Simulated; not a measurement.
# Phonons of TiNi (Pm-3m) against volume, part 2 of 2

Wanted: mode Grüneisen parameters of TiNi (Pm-3m).

DFT PBEsol, scalar-relativistic, plane waves, PAW.

So far, highest frequency on the path or at a solved wavevector (cm⁻¹): step 2 (phonons on a q mesh) 290; step 4 (phonons at the other volume, volume ratio 0.97) 304.

**5. Relaxing at another volume, volume ratio 1.03**

The volume is scaled by 1.03 and held; symmetry leaves nothing to relax, so this is a single point. The modes can then be followed against volume.

Input file input.yaml:

```yaml
crystal:
  lattice:
    - [2.9990137404, 0.0, 0.0]
    - [0.0, 2.9990137404, 0.0]
    - [0.0, 0.0, 2.9990137404]
  atoms:
    - { symbol: Ti, position: [0.5, 0.5, 0.5] }
    - { symbol: Ni, position: [0.0, 0.0, 0.0] }
kpoints:
  mp_grid: { grid: [12, 12, 12] }
hamiltonian:
  xc: pbesol
scf:
  occupations: { method: methfessel_paxton, width: 0.15 }
output:
  forces: true
  stress: true
  eigenvalues: true
  write_density: true
  write_potential: true
  elf: true
  volumetric_format: npy
```

On the command line:

```console
$ dft run input.yaml --threads 4 --pin off --max-ram 7168MiB --backend cpu --events-out ev --progress --plain --runs-dir out
```

Numbers of over 12 decimals in the logs are rounded to 6 here.

The program printed:

```text
[...]
Crystal: 2 atoms, lattice volume = 26.973 Å³
Basis set: ecut = 420 eV, 515 PW (Γ), exchange–correlation on 48×48×48 points (8 copies of the dense FFT grid, shifted against one another)
Bands: 19, of which v1, the nominal top of the filled ones, is band 15 counted from 1 (14 counted from 0)
Symmetry: 48 space group operations
[...]
k-points: 84 of 1728
[...]
--- Band table (eV; the first three rows and the last of 84) ---
  k-point 0: bands = [... 11 lower, 14.1508, 14.1508, 14.1508, 16.5740, 16.5740, 18.7131, 18.7131, 18.7131]
  k-point 1: bands = [... 11 lower, 14.1413, 14.1413, 14.1697, 16.5173, 16.5959, 18.5319, 18.5319, 18.6905]
  k-point 2: bands = [... 11 lower, 14.1169, 14.1169, 14.2222, 16.3525, 16.6310, 18.0957, 18.0957, 18.6279]
  k-point 83: bands = [... 11 lower, 13.9775, 13.9775, 13.9775, 14.8761, 14.8761, 19.2425, 19.2425, 22.1545]
[key lines of the parts left out:]
SCF converged after 6 iterations
Free energy (F): -8279.588654 eV
Fermi energy:    16.135575 eV
P = ⅓ Tr σ = -4.8764 GPa (-48.764 kbar)
```

The job ended after 1.1 s (4 threads of Arm Neoverse V2, shared host; peak memory 0.35 GiB).

This step gave:

* pressure: -4.876 GPa
* volume per atom: 13.49 Å³

The run ends at a pressure of -4.88 GPa.

**6. Phonons at the other volume, volume ratio 1.03**

The phonons are repeated at this volume on the same k and q meshes.

input.yaml, the sections that differ from step 5:

```yaml
output:
  eigenvalues: true
phonons:
  method: dfpt
  qmesh: [4, 4, 4]
  temperatures: { t_max: 1000, t_step: 50 }
  qpath:
    path:
      - [[0.0, 0.0, 0.0], [0.0, 0.5, 0.0], [0.5, 0.5, 0.0], [0.0, 0.0, 0.0], [0.5, 0.5, 0.5], [0.0, 0.5, 0.0]]
      - [[0.5, 0.5, 0.5], [0.5, 0.5, 0.0]]
    npoints: 10
# crystal, kpoints, hamiltonian, scf: as in step 5
```

The program printed:

```text
[...]
Crystal: 2 atoms, lattice volume = 26.973 Å³
Basis set: ecut = 420 eV, 515 PW (Γ), exchange–correlation on 48×48×48 points (8 copies of the dense FFT grid, shifted against one another)
Bands: 19, of which v1, the nominal top of the filled ones, is band 15 counted from 1 (14 counted from 0)
Symmetry: 48 space group operations
k-points: 84 of 1728
[...]
k-point 83: bands = [... 11 lower, 13.9775, 13.9775, 13.9775, 14.8760, 14.8760, 19.2425, 19.2425, 22.1544]
[...]
ASR residual: 1.141e-4 → 0.000e0 eV/Å²; symmetrization residual: 1.256e-6 eV/Å²
  ASR residual per site (eV/Å²): 7.26e-6 1.14e-4
  Γ frequencies (cm⁻¹): 0.00 0.00 0.00 199.64 199.64 199.64
--- Phonons (arbitrary-q DFPT): 10 irreducible q on the 4×4×4 mesh ---
[...]
interpolated dispersion: 62 rows × 6 modes
[...]
[key lines of the parts left out:]
SCF converged after 8 iterations
Free energy (F): -8279.588654 eV
Fermi energy:    16.135505 eV
```

Elapsed: 4.2 min, on 4 threads; peak memory 1.7 GiB.

This step gave:

* sum-rule residual before enforcement: 1.14e-4 eV/Å²
* lowest frequency on the path: -94.06 cm⁻¹
* highest frequency on the path or at a solved wavevector: 276.4 cm⁻¹
* highest optical mode at the zone centre (no LO-TO term): 199.6 cm⁻¹
* lowest optical zone-centre mode: 199.6 cm⁻¹
* lowest mode on the q mesh (acoustic modes at Γ apart): -94.06 cm⁻¹

Frequencies (cm⁻¹) solved at each irreducible wavevector; negative means imaginary. Frequencies by wavevector, by row:

| q in reciprocal lattice units | star | mode 1 | mode 2 | mode 3 | mode 4 | mode 5 | mode 6 |
| --- | --- | --- | --- | --- | --- | --- | --- |
| 0 0 0 | 1 | 0 | 0 | 0 | 199.6 | 199.6 | 199.6 |
| 0 0 0.25 | 6 | 63.9 | 63.9 | 97 | 185.9 | 185.9 | 199.6 |
| 0 0 -0.5 | 3 | 81 | 122.7 | 122.7 | 155.6 | 155.6 | 276.4 |
| 0 0.25 0.25 | 12 | -30.7 | 69.4 | 87.9 | 168.5 | 201.6 | 204.2 |
| 0 0.25 -0.5 | 12 | -58.1 | 49.2 | 113.6 | 147.5 | 206.1 | 266.4 |
| 0 -0.5 -0.5 | 3 | -94.1 | -94.1 | 97.7 | 141.8 | 251.9 | 251.9 |
| 0.25 0.25 0.25 | 8 | -60.1 | 46.6 | 46.6 | 196.9 | 196.9 | 204.6 |
| 0.25 0.25 -0.5 | 12 | -79.6 | 36.9 | 92.5 | 183.3 | 195.2 | 258.6 |
| 0.25 -0.5 -0.5 | 6 | -54.9 | -54.9 | 79.8 | 172.1 | 251.6 | 251.6 |
| -0.5 -0.5 -0.5 | 1 | 23.3 | 23.3 | 23.3 | 249.4 | 249.4 | 249.4 |

The highest optical mode at the zone centre (no LO-TO term) is 199.6 cm⁻¹, -15.3 cm⁻¹ against the base run.

**7. Grüneisen parameters**

The Grüneisen parameter of a mode is minus the logarithmic change of its frequency with volume, −d ln ω / d ln V; weighted by heat capacity it gives the expansion.

This step gave:

```yaml
bulk_modulus: 176 GPa
```

Phonon branches along the path, in cm⁻¹:

| point | branch 1 | branch 2 | branch 3 | branch 4 | branch 5 | branch 6 |
| --- | --- | --- | --- | --- | --- | --- |
| Γ | 0 | 0 | 0 | 215 | 215 | 215 |
| halfway | 68 | 68 | 105 | 199 | 199 | 213 |
| X | 93 | 133 | 133 | 164 | 164 | 290 |
| halfway | -56 | 59 | 125 | 156 | 221 | 282 |
| M | -93 | -93 | 110 | 151 | 269 | 269 |
| halfway | -32 | 81 | 94 | 181 | 213 | 221 |
| Γ | 0 | 0 | 0 | 215 | 215 | 215 |
| halfway | -60 | 53 | 53 | 212 | 212 | 218 |
| R | 54 | 54 | 54 | 262 | 262 | 262 |
| halfway | -77 | 51 | 106 | 194 | 210 | 274 |
| X | 93 | 133 | 133 | 164 | 164 | 290 |
| jump to R | 54 | 54 | 54 | 262 | 262 | 262 |
| halfway | -39 | -39 | 95 | 183 | 267 | 267 |
| M | -93 | -93 | 110 | 151 | 269 | 269 |

The same for volume x 0.97:

| point | branch 1 | branch 2 | branch 3 | branch 4 | branch 5 | branch 6 |
| --- | --- | --- | --- | --- | --- | --- |
| Γ | 0 | 0 | 0 | 230 | 230 | 230 |
| X | 106 | 143 | 143 | 173 | 173 | 304 |
| M | -93 | -93 | 123 | 161 | 286 | 286 |
| Γ | 0 | 0 | 0 | 230 | 230 | 230 |
| R | 75 | 75 | 75 | 276 | 276 | 276 |
| X | 106 | 143 | 143 | 173 | 173 | 304 |
| R | 75 | 75 | 75 | 276 | 276 | 276 |
| M | -93 | -93 | 123 | 161 | 286 | 286 |

The same for volume x 1.03:

| point | branch 1 | branch 2 | branch 3 | branch 4 | branch 5 | branch 6 |
| --- | --- | --- | --- | --- | --- | --- |
| Γ | 0 | 0 | 0 | 200 | 200 | 200 |
| X | 81 | 123 | 123 | 156 | 156 | 276 |
| M | -94 | -94 | 98 | 142 | 252 | 252 |
| Γ | 0 | 0 | 0 | 200 | 200 | 200 |
| R | 23 | 23 | 23 | 249 | 249 | 249 |
| X | 81 | 123 | 123 | 156 | 156 | 276 |
| R | 23 | 23 | 23 | 249 | 249 | 249 |
| M | -94 | -94 | 98 | 142 | 252 | 252 |

The first set of phonon branches as a text plot (rows in cm⁻¹):

```
    296 |       **                                      **
    279 |      *  *****                             ****
    262 |             ****                   *******      *******
    246 |     *      *    *                **    *
    229 |    *      *      ***           ***      *        *
    213 |****      *         ************          **
    196 |  ***    *           ***      *            ***     *
    179 |     *              * *    ***              ****    *
    163 |      *****      ***                          ***    *
    146 |           ******                                     **
    130 |      *****                                  ****
    113 |   **    * ********* **     **             ** *      ***
     97 |     ***            *      *              *  *  *   *
     80 |  * *   * *         ** *                 *     *  **
     63 |   *                  *       * *****  **   *    *
     47 | *       *              * *    *    ********  *  *
     30 |***               **   *      *         *         *
     14 |*                       *   **                     *
     -3 |                         ***       *
    -19 |           *           **
    -36 |          *       *****                  *          *
    -53 |                 *             *  *          *
    -69 |           **   *               **        ***        *
    -86 |            ****                                      **
         Γ      X      M          Γ            R        X|R     M
```

**8. Results**

| Item | Value |
| --- | --- |
| bulk modulus | 176 GPa |

In words: No expansion is given, because modes are imaginary at one volume or more. The highest optical mode at Γ goes from 231 to 200 cm⁻¹ as the cell grows, a Grüneisen parameter of 2.40. Branches are matched by rank, so values near crossings are rough. With no gap, or one that is small against the smearing, the frequencies hang on the k mesh and the smearing, most of all near Kohn anomalies. The phonon runs are without spin polarisation, although Ni often carries a moment.

[Logs are printed without paths, hosts, clocks, repeated set-up lines and the standing remarks that a program may print on its own settings, such as how far it seeks lower states.]

[Hosts, paths, dates, database ids (printed as entryN), source tags and the programs' standing remarks are cut or masked in the printed files.]
